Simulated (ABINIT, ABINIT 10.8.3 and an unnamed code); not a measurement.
# WSe2 (P6_3/mmc): one GW calculation in two programs

Wanted: a cross-check of GW on WSe2 (P6_3/mmc) between programs and kinds of potentials.

Method: PBE and many-body steps on it, plane waves, in ABINIT 10.8.3 and the unnamed code.

The database entry behind the starting cell differs from later determinations by our own check (a about 0.2 % long), so it need not match the best structure at ambient conditions.

### Step 1. The starting structure

The structure is hexagonal, space group P6_3/mmc (No. 194). The conventional cell has a = 3.290 Å, b = 3.290 Å, c = 12.970 Å, α = 90.00°, β = 90.00°, γ = 120.00°. W has 6 Se at 2.53 Å nearest. Nearest to Se lie 3 W at 2.53 Å. Farther neighbours and most contacts between anions are not listed.

As a file:

```cif
data_structure
_symmetry_space_group_name_H-M 'P6_3/mmc'
_symmetry_Int_Tables_number 194
_cell_length_a 3.2900
_cell_length_b 3.2900
_cell_length_c 12.9700
_cell_angle_alpha 90.000
_cell_angle_beta 90.000
_cell_angle_gamma 120.000
_cell_volume 121.58
loop_
_atom_site_label
_atom_site_type_symbol
_atom_site_symmetry_multiplicity
_atom_site_Wyckoff_symbol
_atom_site_fract_x
_atom_site_fract_y
_atom_site_fract_z
_atom_site_occupancy
W1 W 2 c 0.33333 0.66667 0.25000 1
Se1 Se 4 f 0.33333 0.66667 0.62100 1
```

The cell and positions come from the Crystallography Open Database and are kept as given unless a step says otherwise. Spin-orbit coupling is left out unless a step names it.

### Step 2. Empty states on the mesh, 6×6×1 mesh, 466 bands

This step: ABINIT 10.8.3; DFT, PBE, plane waves, norm-conserving pseudopotentials.

The sums over transitions need many empty states on a uniform mesh; this step solves for them.

The input, run.abi:

```
acell 3*1.0 Angstrom
rprim 
  3.290000000028 -0.000000000007 0.000000000000
  -1.645000000008 2.849223578479 0.000000000000
  0.000000000000 0.000000000000 12.970000000000
ntypat 2
znucl 74 34
natom 6
typat 1 1 2 2 2 2
xred 
  0.333333333333 0.666666666667 0.250000000000
  0.666666666667 0.333333333333 0.750000000000
  0.333333333333 0.666666666667 0.621000000000
  0.666666666667 0.333333333333 0.121000000000
  0.333333333333 0.666666666667 0.879000000000
  0.666666666667 0.333333333333 0.379000000000
pp_dirpath "pseudos"
pseudos "W.upf, Se.upf"
ecut 58
ngkpt 6 6 1
nshiftk 1
shiftk 0 0 0
kptopt 1
chksymbreak 0
iscf -2
irdden 1
istwfk *1
nband 466
nbdbuf 42
tolwfr 1e-09
nstep 60
prtvol 0
indata_prefix "in"
outdata_prefix "out"
tmpdata_prefix "tmp"
```

Started as:

```
OMP_NUM_THREADS=2 mpirun -n 7 abinit run.abi > log
```

Numbers of over 12 decimals in the logs are rounded to 6 here.

Log:

```text
.Version 10.8.3 of ABINIT. v10.8.2 released Aug 2026.

 Symmetries : space group P6_3/m m c (#194); Bravais hP (primitive hexag.)
[... echo of the input left out ...]
== DATASET  1 ==================================================================
-   mpi_nproc: 7, omp_nthreads: 2 (-1 if OMP is not activated)

--- !DatasetInfo
iteration_state: {dtset: 1, }
dimensions: {natom: 6, nkpt: 7, mband: 466, nsppol: 1, nspinor: 1, nspden: 1, mpw: 17365, }
cutoff_energies: {ecut:  58.0, pawecutdg:  -1.0, }
[...]
4.60749    4.61714    4.61714    4.62220    4.65183    4.66550    4.68308    4.68415
   4.68886    4.69581    4.69668    4.69898    4.70059    4.70211    4.70362    4.70931
   4.71480    4.72339
 prteigrs : prtvol=0 or 1, do not print more k-points.

== END DATASET(S) ==============================================================
================================================================================

 -outvars: echo values of variables after computation  --------
            nband         466
             nkpt           7
          spgroup         194
 [... the other variables as echoed above ...]

 Calculation completed.
```

Elapsed: 7.2 min, on 7 MPI ranks of Arm Neoverse V2, shared host; peak memory 1.8 GiB; 80 min of CPU time.

Numbers from this step:

| Item | Value |
| --- | --- |
| gap | 0.9782 eV |
| k of the valence top | 0, 0, 0 |
| k of the conduction bottom | 0.1667, 0.1667, 0 |
| least direct gap | 1.524 eV |
| k points computed | 7 |
| lowest point of the top converged band, above the valence top | 106.7282 eV |

On this mesh the gap is 0.978 eV.

The density comes from a self-consistent run that is not shown.

### Step 3. Screening, 6×6×1 mesh, 210 bands, screening to 141.5 eV

The RPA dielectric matrix is built and inverted for each q.

This step: RPA screening on PBE, plane waves, norm-conserving pseudopotentials.

Changes to run.abi since step 2:

```diff
@@ -24,10 +24,11 @@
 chksymbreak 0
-iscf -2
-irdden 1
 istwfk *1
-nband 466
-nbdbuf 42
-tolwfr 1e-09
-nstep 60
-prtvol 0
+occopt 1
+irdwfk 1
+optdriver 3
+nband 210
+ecuteps 5.2
+inclvkb 2
+awtr 1
+symchi 1
 indata_prefix "in"
```

Started as:

```
OMP_NUM_THREADS=1 mpirun -n 16 abinit run.abi > log
```

Log:

```text
.Version 10.8.3 of ABINIT. v10.8.2 released Aug 2026.

 Symmetries : space group P6_3/m m c (#194); Bravais hP (primitive hexag.)
[... echo of the input left out ...]
== DATASET  1 ==================================================================
-   mpi_nproc: 16, omp_nthreads: 1 (-1 if OMP is not activated)

--- !DatasetInfo
iteration_state: {dtset: 1, }
dimensions: {natom: 6, nkpt: 7, mband: 210, nsppol: 1, nspinor: 1, nspden: 1, mpw: 17365, }
cutoff_energies: {ecut:  58.0, pawecutdg:  -1.0, }
electrons: {nelect:   1.24000000E+02, charge:   0.00000000E+00, occopt:   1.00000000E+00, tsmear:   1.00000000E-02, }

 SCREENING: Calculation of the susceptibility and dielectric matrices

 Based on a program developped by R.W. Godby, V. Olevano, G. Onida, and L. Reining.
 Incorporated in ABINIT by V. Olevano, G.-M. Rignanese, and M. Torrent.
.Using double precision arithmetic ; gwpc =  8

[... cell and pseudopotentials left out ...]
--------------------------------------------------------------------------------

 ==== K-mesh for the wavefunctions ====
 Number of points in the irreducible wedge :     7
[... list of points left out ...]
 Together with 24 symmetry operations and time-reversal symmetry
 yields    36 points in the full Brillouin Zone.

 ==== Q-mesh for the screening function ====
 Number of points in the irreducible wedge :     7
[... list of points left out ...]
 Together with 24 symmetry operations and time-reversal symmetry
 yields    36 points in the full Brillouin Zone.

 setmesh: FFT mesh size selected  =    24x   24x  120
          total number of points  =        69120

 vcoul_init : cutoff-mode = AUXILIARY_FUNCTION
 q-points for optical limit:   1
     1)      0.000010    0.000020    0.000030

- screening: taking advantage of time-reversal symmetry
- Maximum band index for partially occupied states nbvw = 62
- Remaining bands to be divided among processors   nbcw = 148
- Number of bands treated by each node ~9

 Number of electrons calculated from density =  124.0000; Expected =  124.0000
 average of density, n =  0.151134
 r_s =    1.1646
 omega_plasma =   37.5005 [eV]

 calculating chi0 at frequencies [eV] :
  1    0.000000E+00    0.000000E+00
  2    0.000000E+00    3.750049E+01

--------------------------------------------------------------------------------
  q-point number  1        q = ( 0.000000, 0.000000, 0.000000) [r.l.u.]
--------------------------------------------------------------------------------
[... chi0 elements left out ...]
 For q-point:  0.000010 0.000020 0.000030
  dielectric constant =  14.9570
  dielectric constant without local fields =  16.5945

  Average fulfillment of the sum rule on Im[epsilon] for q-point    1 :     43.76  [%]
[... wings left out ...]
  q-point number  2        q = ( 0.166667, 0.000000, 0.000000) [r.l.u.]
--------------------------------------------------------------------------------
[... chi0 elements left out ...]
  Average fulfillment of the sum rule on Im[epsilon] for q-point    2 :     45.02  [%]

 [... 5 further q-points ...]
```

Elapsed: 3.3 min, on 16 MPI ranks; peak memory 15 GiB; 52 min of CPU time.

Numbers from this step:

```yaml
eps_infinity_with_local_fields_on_this_mesh_along_the_program_s_q_direction: 14.96
the_same_without_local_fields: 16.59
plasma_frequency: 37.50 eV
plane_waves_in_the_screening_matrix: 463
```

Local fields lower ε∞ by 10 %. On a Γ-centred mesh this coarse the value itself is usually too large, while a short band sum pulls it down.

### Step 4. ABINIT, norm-conserving, Godby-Needs plasmon pole

The self-energy is evaluated for the states that the input lists, and the levels follow from it, in one-shot runs by the linearised quasiparticle equation.

This step: G0W0 on PBE, plane waves, norm-conserving pseudopotentials.

Changes to run.abi since step 3:

```diff
@@ -27,8 +27,19 @@
 irdwfk 1
-optdriver 3
+optdriver 4
 nband 210
+gwcalctyp 0
+ecutsigx 58
+symsigma 1
+nkptgw 3
+kptgw 
+  0.0000000000 0.0000000000 0.0000000000
+  0.1666666667 0.1666666667 0.0000000000
+  0.3333333333 0.3333333333 0.0000000000
+bdgw 
+  61 64
+  61 64
+  61 64
 ecuteps 5.2
-inclvkb 2
-awtr 1
-symchi 1
+irdscr 1
+ppmodel 1
 indata_prefix "in"
```

Log:

```text
.Version 10.8.3 of ABINIT. v10.8.2 released Aug 2026.

 Symmetries : space group P6_3/m m c (#194); Bravais hP (primitive hexag.)
[... echo of the input left out ...]
== DATASET  1 ==================================================================
-   mpi_nproc: 16, omp_nthreads: 1 (-1 if OMP is not activated)

--- !DatasetInfo
iteration_state: {dtset: 1, }
dimensions: {natom: 6, nkpt: 7, mband: 210, nsppol: 1, nspinor: 1, nspden: 1, mpw: 17365, }
cutoff_energies: {ecut:  58.0, pawecutdg:  -1.0, }
electrons: {nelect:   1.24000000E+02, charge:   0.00000000E+00, occopt:   1.00000000E+00, tsmear:   1.00000000E-02, }

 SIGMA: Calculation of the GW corrections

 Based on a program developped by R.W. Godby, V. Olevano, G. Onida, and L. Reining.
 Incorporated in ABINIT by V. Olevano, G.-M. Rignanese, and M. Torrent.
.Using double precision arithmetic ; gwpc =  8

[... cell and pseudopotentials left out ...]
--------------------------------------------------------------------------------

 ==== K-mesh for the wavefunctions ====
 Number of points in the irreducible wedge :     7
[... list of points left out ...]
 Together with 24 symmetry operations and time-reversal symmetry
 yields    36 points in the full Brillouin Zone.

 ==== Q-mesh for screening function ====
 Number of points in the irreducible wedge :     7
[... list of points left out ...]
 Together with 24 symmetry operations and time-reversal symmetry
 yields    36 points in the full Brillouin Zone.

 vcoul_init : cutoff-mode = AUXILIARY_FUNCTION
 q-points for optical limit:   1
     1)      0.000010    0.000020    0.000030
 setmesh: FFT mesh size selected  =    40x   40x  180
          total number of points  =       288000

 Number of electrons calculated from density =  124.0000; Expected =  124.0000
 average of density, n =  0.151134
 r_s =    1.1646
 omega_plasma =   37.5005 [eV]

 === KS Band Gaps ===
  >>>> For spin  1
   Minimum direct gap =   1.5238 [eV], located at k-point      :   0.3333  0.3333  0.0000
   Fundamental gap    =   0.9782 [eV], Top of valence bands at :   0.0000  0.0000  0.0000
                                       Bottom of conduction at :   0.1667  0.1667  0.0000
 SIGMA fundamental parameters:
 PLASMON POLE MODEL  1
 number of plane-waves for SigmaX                17365
 number of plane-waves for SigmaC and W            463
 number of plane-waves for wavefunctions         17365
 number of bands                                   210
 number of independent spin polarizations            1
 number of spinorial components                      1
 number of k-points in IBZ                           7
 number of q-points in IBZ                           7
 number of symmetry operations                      24
 number of k-points in BZ                           36
 number of q-points in BZ                           36
 number of frequencies for dSigma/dE                 9
 frequency step for dSigma/dE [eV]                0.25
 number of omega for Sigma on real axis              0
 max omega for Sigma on real axis  [eV]           0.00
 zcut for avoiding poles [eV]                     0.10

 EPSILON^-1 parameters (SCR file):
 dimension of the eps^-1 matrix on file            463
 dimension of the eps^-1 matrix used               463
 number of plane-waves for wavefunctions         17365
 number of bands                                   210
 number of q-points in IBZ                           7
 number of frequencies                               2
 number of real frequencies                          1
 number of imag frequencies                          1

 matrix elements of self-energy operator (all in [eV])

 Perturbative Calculation

--- !SelfEnergy_ee
iteration_state: {dtset: 1, }
kpoint     : [   0.000,    0.000,    0.000, ]
spin       : 1
KS_gap     :    2.641
QP_gap     :    3.063
Delta_QP_KS:    0.422
data: !SigmaeeData |
     Band     E0 <VxcDFT>   SigX SigC(E0)      Z dSigC/dE  Sig(E)    E-E0       E
       61   8.758 -14.840 -17.168   2.031   0.805  -0.243 -15.079  -0.239   8.519
       62   9.827 -16.072 -16.480   0.735   0.797  -0.255 -15.811   0.261  10.088
       63  12.468 -15.988 -11.529  -3.608   0.802  -0.246 -15.305   0.683  13.151
       64  12.468 -15.988 -11.529  -3.608   0.802  -0.246 -15.305   0.683  13.151

--- !SelfEnergy_ee
iteration_state: {dtset: 1, }
kpoint     : [   0.167,    0.167,    0.000, ]
spin       : 1
KS_gap     :    2.075
QP_gap     :    2.403
Delta_QP_KS:    0.328
data: !SigmaeeData |
     Band     E0 <VxcDFT>   SigX SigC(E0)      Z dSigC/dE  Sig(E)    E-E0       E
       61   8.691 -15.483 -16.597   1.341   0.794  -0.260 -15.303   0.180   8.871
       62   8.730 -15.625 -16.786   1.370   0.795  -0.258 -15.458   0.166   8.897
[...]
--- !SelfEnergy_ee
iteration_state: {dtset: 1, }
kpoint     : [   0.333,    0.333,    0.000, ]
spin       : 1
KS_gap     :    1.524
QP_gap     :    2.033
Delta_QP_KS:    0.509
data: !SigmaeeData |
     Band     E0 <VxcDFT>   SigX SigC(E0)      Z dSigC/dE  Sig(E)    E-E0       E
[...]
62   9.634 -15.560 -15.904   0.641   0.797  -0.255 -15.323   0.237   9.870
       63  11.158 -16.264 -11.891  -3.434   0.795  -0.258 -15.518   0.746  11.904
       64  11.158 -16.264 -11.891  -3.434   0.795  -0.258 -15.518   0.746  11.904

== END DATASET(S) ==============================================================
================================================================================

 -outvars: echo values of variables after computation  --------
           etotal      0.0000000000E+00
            nband         210
             nkpt           7
          spgroup         194
 [... the other variables as echoed above ...]

 Calculation completed.
```

Run time: 29 s. Hardware: 16 MPI ranks; peak memory 8.2 GiB; 7.6 min of CPU time.

This step gave:

```
G0W0 gap on the points computed              : 1.211 eV
starting gap on the mesh                     : 0.9782 eV
k of the valence top                         : 0, 0, 0
k of the conduction bottom                   : 0.1667, 0.1667, 0
Z at the valence top                         : 0.797
Z at the conduction bottom                   : 0.805
least direct G0W0 gap on the computed points : 2.034 eV
```

The gap on the mesh goes from 0.98 eV to 1.21 eV, a correction of +0.23 eV.

[end of part 1 of 2]

[Paths, hosts, dates, memory and timing lines, banners, echoed tables and standing remarks are left out of the program output.]

[Logs are printed without paths, hosts, clocks, repeated set-up lines and the standing remarks that a program may print on its own settings, such as how far it seeks lower states.]

[Runs of the session that timed out or met a known fault of the program may be left out.]

[Hosts, paths, dates, database ids (printed as entryN), source tags and the programs' standing remarks are cut or masked in the printed files.]

[G0W0 gaps are taken among the corrected bands and points alone; a level outside them can change the order at an edge.]

[Where the unnamed code stands beside ABINIT at settings called matched, ABINIT's density can come from a denser mesh and the files from another edition; pairs whose starting gaps differed by over 0.03 eV were left out, so agreement reads better than it is.]
